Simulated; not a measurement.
# Collinear magnetic orders of BaFeO3, part 2 of 2

A self-consistent run ends on one state, which hangs on the start. Several orders of BaFeO3 are therefore started and their energies compared.

Plane-wave spin-polarised DFT; first run at PBEsol with U = 4.5 eV on Fe d; each input names its own settings.

So far, largest site moment (μB): step 2 (order 1, typed as ferro +) 3.64; step 3 (start 2: antiferro q=(0,1/2,1/2) +−) 3.62.

The database entry behind the starting cell differs from later determinations by our own check (an axis about 1.3 % long against later determinations), so it need not match the best structure at ambient conditions.

### 4. Run 3 (antiferro q=(1/2,1/2,1/2) +−)

Level of this step: PBEsol with U = 4.5 eV on Fe d; plane-wave spin-polarised DFT, collinear, default PAW files, self-consistent single point.

A self-consistent run from these starting moments shows which magnetic state they lead to.

To compare like with like, the orbital state of the lowest run so far is carried over.

This order needs a doubled cell of 10 atoms.

This run holds the same structure in another cell (a 4.020 → 8.040 Å, b 8.040 → 5.685 Å, α 45.0 → 60.0°, β 90.0 → 45.0°, γ 90.0 → 45.0°).

File input.yaml:

```yaml
crystal:
  lattice:
    - [8.04, 0.0, 0.0]
    - [4.02, 4.02, 0.0]
    - [4.02, 0.0, 4.02]
  atoms:
    - { symbol: Ba, position: [0.0, 0.0, 0.0] }
    - { symbol: Ba, position: [0.5, 0.0, 0.0] }
    - { symbol: Fe, position: [0.75, 0.5, 0.5], spin: 4.0 }
    - { symbol: Fe, position: [0.25, 0.5, 0.5], spin: -4.0 }
    - { symbol: O, position: [0.0, 0.5, 0.0] }
    - { symbol: O, position: [0.5, 0.5, 0.0] }
    - { symbol: O, position: [0.5, 0.5, 0.5] }
    - { symbol: O, position: [0.0, 0.5, 0.5] }
    - { symbol: O, position: [0.0, 0.0, 0.5] }
    - { symbol: O, position: [0.5, 0.0, 0.5] }
magnetization:
  spin_polarized: true
kpoints:
  mp_grid: { grid: [4, 8, 8] }
hamiltonian:
  xc: pbesol
  hubbard:
    occupation_matrices:
      a1_more:
        matrix:
          - [0.9203, 0.0, 0.0, 0.0, 0.0]
          - [0.0, 0.9976, 0.0, 0.0, 0.0]
          - [0.0, 0.0, 0.9976, 0.0, 0.0]
          - [0.0, 0.0, 0.0, 0.9203, 0.0]
          - [0.0, 0.0, 0.0, 0.0, 0.9976]
      a1_less:
        matrix:
          - [0.2691, 0.0, 0.0, 0.0, 0.0]
          - [0.0, 0.1609, 0.0, 0.0, 0.0]
          - [0.0, 0.0, 0.1609, 0.0, 0.0]
          - [0.0, 0.0, 0.0, 0.2691, 0.0]
          - [0.0, 0.0, 0.0, 0.0, 0.1609]
    sites:
      - { site: 2, l: d, u_eff: 4.5, starting_ns: [{ spin: up, occupation_matrix: a1_more }, { spin: down, occupation_matrix: a1_less }] }
      - { site: 3, l: d, u_eff: 4.5, starting_ns: [{ spin: up, occupation_matrix: a1_less }, { spin: down, occupation_matrix: a1_more }] }
scf:
  occupations: { method: fermi_dirac, width: 0.1 }
  lower_state_search: "off"
checkpoint:
  write: ground.run
  compress: false
  write_wavefunctions: false
  write_every: 100000
```

Launch:

```bash
$ dft run input.yaml --threads 8 --pin off --max-ram 15360MiB --backend cpu --events-out ev --progress --plain --runs-dir out
```

Numbers of over 12 decimals in the logs are rounded to 6 here.

What it wrote:

```text
[...]
Crystal: 10 atoms, lattice volume = 129.930 Å³
Basis set: ecut = 420 eV, 2637 PW (Γ)
Bands: 58, of which v1, the nominal top of the filled ones, is band 44 counted from 1 (43 counted from 0)
Symmetry: 48 space group operations
[...]
k-points: 19 of 256
[...]
Starting moments: Σ|m| = 8 μB on 2 of 10 sites
[...]
Free energy (F): -23986.798864 eV
[...]
Internal energy: -23986.578272 eV  (E = F + TS)
E sigma→0 (E₀):  -23986.688568 eV
Entropy (-TS):   -0.220591 eV (-22.059 meV/atom)
Fermi energy:    9.596007 eV
[...]
--- Specified on-site occupations, and those of the state reported ---
  electrons in the specified blocks: 11.7086 specified, 11.7731 found
[...]
Occupation matrices written to <dir>
[key lines of the parts left out:]
SCF converged after 17 iterations
Magnetization: 0.0000 μB (44.0000 up, 44.0000 down)
```

Elapsed: 4.6 s, on 8 threads of Intel Xeon at 2.70GHz, shared host; peak memory 0.89 GiB.

Site moment by atom:

```
atom  site moment (μB)
 Ba1              0.00
 Ba2              0.00
 Fe3              3.65
 Fe4             -3.65
  O5              0.00
  O6              0.00
  O7              0.00
  O8              0.00
  O9              0.00
 O10              0.00
```

The run ends antiferromagnetic, with moments up to 3.65 μB, 33.1 meV an atom above the first run in free energy.

### 5. Run 4 (antiferro q=(0,0,1/2) +−)

To compare like with like, the orbital state of the lowest run so far is carried over.

This order needs a doubled cell of 10 atoms.

This run holds the same structure in another cell (a 8.040 → 4.020 Å, b 5.685 → 4.020 Å, c 5.685 → 8.040 Å, α 60.0 → 90.0°, β 45.0 → 90.0°, γ 45.0 → 90.0°).

input.yaml, the sections that differ from step 4:

```yaml
crystal:
  lattice:
    - [4.02, 0.0, 0.0]
    - [0.0, 4.02, 0.0]
    - [0.0, 0.0, 8.04]
  atoms:
    - { symbol: Ba, position: [0.0, 0.0, 0.0] }
    - { symbol: Ba, position: [0.0, 0.0, 0.5] }
    - { symbol: Fe, position: [0.5, 0.5, 0.25], spin: 4.0 }
    - { symbol: Fe, position: [0.5, 0.5, 0.75], spin: -4.0 }
    - { symbol: O, position: [0.5, 0.5, 0.0] }
    - { symbol: O, position: [0.5, 0.5, 0.5] }
    - { symbol: O, position: [0.0, 0.5, 0.25] }
    - { symbol: O, position: [0.0, 0.5, 0.75] }
    - { symbol: O, position: [0.5, 0.0, 0.25] }
    - { symbol: O, position: [0.5, 0.0, 0.75] }
kpoints:
  mp_grid: { grid: [8, 8, 4] }
# magnetization, hamiltonian, scf, checkpoint: as in step 4
```

What it wrote:

```text
[...]
Crystal: 10 atoms, lattice volume = 129.930 Å³
Basis set: ecut = 420 eV, 2547 PW (Γ)
Bands: 58, of which v1, the nominal top of the filled ones, is band 44 counted from 1 (43 counted from 0)
Symmetry: 16 space group operations
[...]
k-points: 45 of 256
[...]
Starting moments: Σ|m| = 8 μB on 2 of 10 sites
[...]
Free energy (F): -23987.016147 eV
[...]
Internal energy: -23986.863655 eV  (E = F + TS)
E sigma→0 (E₀):  -23986.939901 eV
Entropy (-TS):   -0.152492 eV (-15.249 meV/atom)
Fermi energy:    9.718069 eV
[...]
--- Specified on-site occupations, and those of the state reported ---
  electrons in the specified blocks: 11.7086 specified, 11.7416 found
[...]
Occupation matrices written to <dir>
[key lines of the parts left out:]
SCF converged after 17 iterations
Magnetization: 0.0000 μB (44.0000 up, 44.0000 down)
```

Elapsed: 9.4 s, on 8 threads; peak memory 1.1 GiB; 61 s of CPU time.

The run ends antiferromagnetic, with moments up to 3.62 μB, 11.3 meV an atom above the first run in free energy.

### 6. Energies of the orders

Lowest of the starts tried; no proof of the ground state. Ranking, by row:

```
                 typed order        final state  order kept  energy over the lowest (meV an atom)  energy (meV a magnetic atom)  largest moment (μB)  net moment (μB a cell)  atoms
                     ferro +      ferromagnetic         yes                                     0                             0                3.637                   4.208      5
    antiferro q=(0,0,1/2) +-  antiferromagnetic         yes                                 11.34                         56.67                3.617                       0     10
  antiferro q=(0,1/2,1/2) +-  antiferromagnetic         yes                                 19.84                         99.19                3.617                       0     10
antiferro q=(1/2,1/2,1/2) +-  antiferromagnetic         yes                                 33.06                         165.3                3.646                       0     10
```

### 7. Do the couplings give these energies?

Couplings from a run on the lowest state (constrained moments), the nearest shells, then any above a tenth of the largest J:

```csv
pair,distance (Å),mean J (meV),range within the shell (meV)
Fe–Fe,4.02,16.4,0
Fe–Fe,5.69,-0.773,0
Fe–Fe,6.96,0.0166,0
Fe–Fe,8.04,0.229,0
Fe–Fe,8.99,-0.0190,0
```

With E = −Σ J e·e over ordered pairs, summed pair by pair out to 9.85 Å, the orders cost (meV a magnetic atom):

```csv
typed order,self-consistent,from the couplings
ferro +,0.0,0.0
"antiferro q=(0,0,1/2) +-",56.7,53.7
"antiferro q=(0,1/2,1/2) +-",99.2,118.7
"antiferro q=(1/2,1/2,1/2) +-",165.3,196.1
```

### 8. What came out

| Property | Result |
| --- | --- |
| lowest state found | ferromagnetic (typed ferro +) |
| largest site moment in that state | 3.64 μB |
| net moment a cell in that state | 4.21 μB |
| next state | antiferromagnetic, 56.7 meV a magnetic atom higher |

In words: Of the runs that finished, the ferromagnetic state from the start «ferro +» lies lowest, with moments up to 3.64 μB, 57 meV a magnetic atom below the next, an antiferromagnetic state. The moments on Fe change by no more than 1 % between the orders, so they keep their size. The couplings rank the orders as the self-consistent runs do; the largest miss is 30.8 meV, on an order at 165 meV.

To bear in mind: Only free energies at a smearing of 0.1 eV are compared; with states at the Fermi level the differences shift at zero width. Only 4 distinct collinear end states were compared; further patterns, canted and longer-period orders are not in the ranking. The cell is a database entry; whether it is the phase that this substance takes at low temperature was not checked, so the results belong to this structure alone. This state has no gap, for one spin at least. Whether the real crystal is a metal was not checked: correlation or a distortion that this level or cell lacks can open a gap in such compounds, and a U can create order in a metal.

[Logs and program files are shortened in this print: banners, set-up blocks, solver, clock and traceback lines can be left out without a mark of their own.]

[Logs are printed without paths, hosts, clocks, repeated set-up lines and the standing remarks that a program may print on its own settings, such as how far it seeks lower states.]

[Hosts, paths, dates, database ids (printed as entryN), source tags and the programs' standing remarks are cut or masked in the printed files.]

[Where a cell is said to come from a database of computed structures, the database is the Materials Project.]
